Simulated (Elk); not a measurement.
# RbBr (Pm-3m): optical spectra by all-electron TDDFT kernels and BSE, part 2 of 2

Can a cheap TDDFT kernel stand in for the Bethe-Salpeter equation in RbBr (Pm-3m)?

Elk 11.2.3 (patched build); LDA with a scissors shift, linear response and BSE, all-electron APW+lo. Known limits of the many-body steps: not at the basis limit; coarse k mesh; bindings not settled in the k mesh.

So far. Step 8 (Adiabatic LDA kernel): ε(0) = 2.58, tallest peak 4.16 at 9.16 eV. Step 10 (BSE): ε(0) = 2.18, tallest peak 5.50 at 7.76 eV; lowest state 5.584 eV.

### Step 11. BSE, triplet (no exchange term)

Level of this step: Bethe-Salpeter equation on LDA with a scissors shift, all-electron APW+lo (Elk).

elk.in

```
tasks
  185
  186
  187

xctype
  3

rgkmax
  8.5

gmaxvr
  18.0

lmaxapw
  10

lmaxo
  8

nxlo
  2

lorbcnd
  .true.

autolinengy
  .true.

tshift
  .false.

ngridk
  4 4 4

vkloff
  0.05 0.15 0.25

nempty
  10

swidth
  0.00551

scissor
  0.09512

gmaxrf
  2.5

wplot
  308 100 0
  0.0 0.5667

optcomp
  1 1
  2 2
  3 3

nvbse
  3

ncbse
  3

hxbse
  .false.

sppath
  './'

avec
  7.7971560660 0.0000000000 0.0000000000
  0.0000000000 7.7971560660 0.0000000000
  0.0000000000 0.0000000000 7.7971560660

atoms
  2
  'Rb.in'
  1
  0.0000000000 0.0000000000 0.0000000000
  'Br.in'
  1
  0.5000000000 0.5000000000 0.5000000000
```

Started as:

```console
$ OMP_NUM_THREADS=4 elk > log
```

Numbers of over 12 decimals in the logs are rounded to 6 here.

Output:

```text
┌─────────────────────────────────┐
│ Elk code version 11.2.3 started │
└─────────────────────────────────┘

┌────────────────────┐
│ Current task : 185 │
└────────────────────┘

Info(writehmlbse): setting up BSE Hamiltonian matrix
Info(hmldbse): 1 of 64 k-points
Info(hmldbse): 2 of 64 k-points
[... further progress lines ...]

Info(writehmlbse): BSE Hamiltonian matrix written to HMLBSE.OUT

┌────────────────────┐
│ Current task : 186 │
└────────────────────┘
Info(writeevbse): diagonalising the BSE Hamiltonian matrix

Info(writeevbse):
 BSE eigenvectors and eigenvalues written to EVBSE.OUT
 BSE eigenvalues written to EIGVAL_BSE.OUT

┌────────────────────┐
│ Current task : 187 │
└────────────────────┘

Info(dielectric_bse):
 dielectric tensor written to EPSILON_BSE_ij.OUT
 for components
  i = 1, j = 1
  i = 2, j = 2
  i = 3, j = 3

┌──────────────────┐
│ Elk code stopped │
└──────────────────┘
```

Run time: 47 s. Hardware: 4 threads of Arm Neoverse V1, shared host; peak memory 0.17 GiB; 3.1 min of CPU time.

The lowest triplet lies at 5.524 eV; without spin-orbit coupling triplets are dark, so no spectrum is read.

### Step 12. BSE, no direct term

elk.in: that of step 11 with these lines changed.

```diff
@@ -65,3 +65,3 @@
 
-hxbse
+hdbse
   .false.
```

Started as:

```console
$ OMP_NUM_THREADS=4 elk > log
```

Output:

```text
┌─────────────────────────────────┐
│ Elk code version 11.2.3 started │
└─────────────────────────────────┘

┌────────────────────┐
│ Current task : 185 │
└────────────────────┘

Info(writehmlbse): setting up BSE Hamiltonian matrix
Info(hmlxbse): 1 of 64 k-points
Info(hmlxbse): 2 of 64 k-points
[... further progress lines ...]

Info(writehmlbse): BSE Hamiltonian matrix written to HMLBSE.OUT

┌────────────────────┐
│ Current task : 186 │
└────────────────────┘
Info(writeevbse): diagonalising the BSE Hamiltonian matrix

Info(writeevbse):
 BSE eigenvectors and eigenvalues written to EVBSE.OUT
 BSE eigenvalues written to EIGVAL_BSE.OUT

┌────────────────────┐
│ Current task : 187 │
└────────────────────┘

Info(dielectric_bse):
 dielectric tensor written to EPSILON_BSE_ij.OUT
 for components
  i = 1, j = 1
  i = 2, j = 2
  i = 3, j = 3

┌──────────────────┐
│ Elk code stopped │
└──────────────────┘
```

It took 13 s on 4 threads; peak memory 0.17 GiB.

ε(0) = 1.88, tallest peak 3.85 at 9.26 eV; lowest state 6.587 eV.

### Step 13. BSE, fewer transitions

elk.in: that of step 12 with these lines changed.

```diff
@@ -60,9 +60,6 @@
 nvbse
-  3
+  2
 
 ncbse
-  3
-
-hdbse
-  .false.
+  2
```

Started as:

```console
$ OMP_NUM_THREADS=4 elk > log
```

Output:

```text
┌─────────────────────────────────┐
│ Elk code version 11.2.3 started │
└─────────────────────────────────┘

┌────────────────────┐
│ Current task : 185 │
└────────────────────┘

Info(writehmlbse): setting up BSE Hamiltonian matrix
Info(hmlxbse): 1 of 64 k-points
Info(hmlxbse): 2 of 64 k-points
[... further progress lines ...]

Info(writehmlbse): BSE Hamiltonian matrix written to HMLBSE.OUT

┌────────────────────┐
│ Current task : 186 │
└────────────────────┘
Info(writeevbse): diagonalising the BSE Hamiltonian matrix

Info(writeevbse):
 BSE eigenvectors and eigenvalues written to EVBSE.OUT
 BSE eigenvalues written to EIGVAL_BSE.OUT

┌────────────────────┐
│ Current task : 187 │
└────────────────────┘

Info(dielectric_bse):
 dielectric tensor written to EPSILON_BSE_ij.OUT
 for components
  i = 1, j = 1
  i = 2, j = 2
  i = 3, j = 3

┌──────────────────┐
│ Elk code stopped │
└──────────────────┘
```

The job ended after 40 s (4 threads; peak memory 0.17 GiB; 2.8 min of CPU time).

ε(0) = 1.84, tallest peak 3.89 at 6.56 eV; lowest state 5.624 eV.

### Step 14. BSE, beyond Tamm-Dancoff

elk.in: that of step 13 with these lines changed.

```diff
@@ -60,6 +60,9 @@
 nvbse
-  2
+  3
 
 ncbse
-  2
+  3
+
+bsefull
+  .true.
```

Started as:

```console
$ OMP_NUM_THREADS=4 elk > log
```

Output:

```text
┌─────────────────────────────────┐
│ Elk code version 11.2.3 started │
└─────────────────────────────────┘

┌────────────────────┐
│ Current task : 185 │
└────────────────────┘

Info(writehmlbse): setting up BSE Hamiltonian matrix
Info(hmlxbse): 1 of 64 k-points
Info(hmlxbse): 2 of 64 k-points
[... further progress lines ...]

Info(writehmlbse): BSE Hamiltonian matrix written to HMLBSE.OUT

┌────────────────────┐
│ Current task : 186 │
└────────────────────┘
Info(writeevbse): diagonalising the BSE Hamiltonian matrix

Info(writeevbse):
 BSE eigenvectors and eigenvalues written to EVBSE.OUT
 BSE eigenvalues written to EIGVAL_BSE.OUT

┌────────────────────┐
│ Current task : 187 │
└────────────────────┘

Info(dielectric_bse):
 dielectric tensor written to EPSILON_BSE_ij.OUT
 for components
  i = 1, j = 1
  i = 2, j = 2
  i = 3, j = 3

┌──────────────────┐
│ Elk code stopped │
└──────────────────┘
```

Run time: 98 s. Hardware: 4 threads; peak memory 0.2 GiB.

ε(0) = 2.18, tallest peak 5.53 at 7.71 eV; lowest state 5.584 eV.

### Step 15. BSE, a keyword of another program

elk.in: that of step 14 with these lines changed.

```diff
@@ -65,4 +65,4 @@
 
-bsefull
-  .true.
+nbandso
+  4
```

Started as:

```console
$ OMP_NUM_THREADS=4 elk > log
```

Output:

```text
┌─────────────────────────────────┐
│ Elk code version 11.2.3 started │
└─────────────────────────────────┘

Error(readinput): invalid block name : nbandso
```

Elapsed: 0.01 s, on 4 threads; peak memory 0.05 GiB.

The run stopped with an error after 0.01 s.

The program's words: Error(readinput): invalid block name : nbandso

The fault put into this input: a keyword that this program doesn't know.

### Step 16. The spectra together

All on the shifted 4×4×4 mesh, broadened by 0.15 eV. Times are wall times on 4 threads of Arm Neoverse V1, shared host, good to a factor of about two. BSE times leave out the screening step.

```
                          level  ε(0)  tallest peak (eV)  height  lowest state (eV)  binding (eV)   time
          independent particles  2.78               9.11    5.22                  -             -  1.8 s
          RPA with local fields  2.45               9.16    3.67                  -             -  7.8 s
               bootstrap kernel  2.89               8.26    5.95                  -             -  8.1 s
           adiabatic LDA kernel  2.58               9.16    4.16                  -             -   11 s
                            BSE  2.18               7.76    5.50              5.584         0.996   58 s
BSE, triplet (no exchange term)     -                  -       -              5.524         1.056   47 s
            BSE, no direct term  1.88               9.26    3.85              6.587        -0.007   13 s
         BSE, fewer transitions  1.84               6.56    3.89              5.624         0.956   40 s
       BSE, beyond Tamm-Dancoff  2.18               7.71    5.53              5.584         0.996   98 s
```

### Step 17. What came out

```
LDA gap               : 3.67 eV
TB09 gap              : 6.30 eV (loop not fully converged; the shift rests on it)
lowest exciton, BSE   : 5.58 eV (not settled in the k mesh)
kernel nearest to BSE : bootstrap kernel
```

In words: Judged by the weight under ε₂ up to 1 eV above the direct gap, bootstrap kernel comes nearest to BSE (37 % of it); the others hold 15 % (independent particles), 14 % (adiabatic LDA kernel) and 13 % (RPA with local fields). BSE puts the lowest exciton at 5.58 eV, 1.00 eV under the least direct gap on this mesh; one mesh cell's Coulomb term is 1.01 eV, so the binding is not shown settled. Local fields lower ε(0) from 2.78 to 2.45. BSE gives 2.18 from its narrow window of bands, against 1.88 without the direct term. No kernel puts its tallest peak under the direct gap; smaller peaks under it are not judged by this test. The variant «triplet (no exchange term)» moves the lowest state by −0.060 eV. The variant «no direct term» moves the lowest state by +1.003 eV. The variant «fewer transitions» moves the lowest state by +0.040 eV. The variant «beyond Tamm-Dancoff» moves the lowest state by under 1 meV. The mesh is coarse, so peak shapes are jagged and only trends between levels carry over. The shifted mesh breaks the symmetry, so axes that should agree can differ.

[Paths, hosts, dates, memory and timing lines, banners, echoed tables and standing remarks are left out of the program output.]

[Logs are printed without paths, hosts, clocks, repeated set-up lines and the standing remarks that a program may print on its own settings, such as how far it seeks lower states.]

[Runs of the session that timed out or met a known fault of the program may be left out.]

[Hosts, paths, dates, database ids (printed as entryN), source tags and the programs' standing remarks are cut or masked in the printed files.]
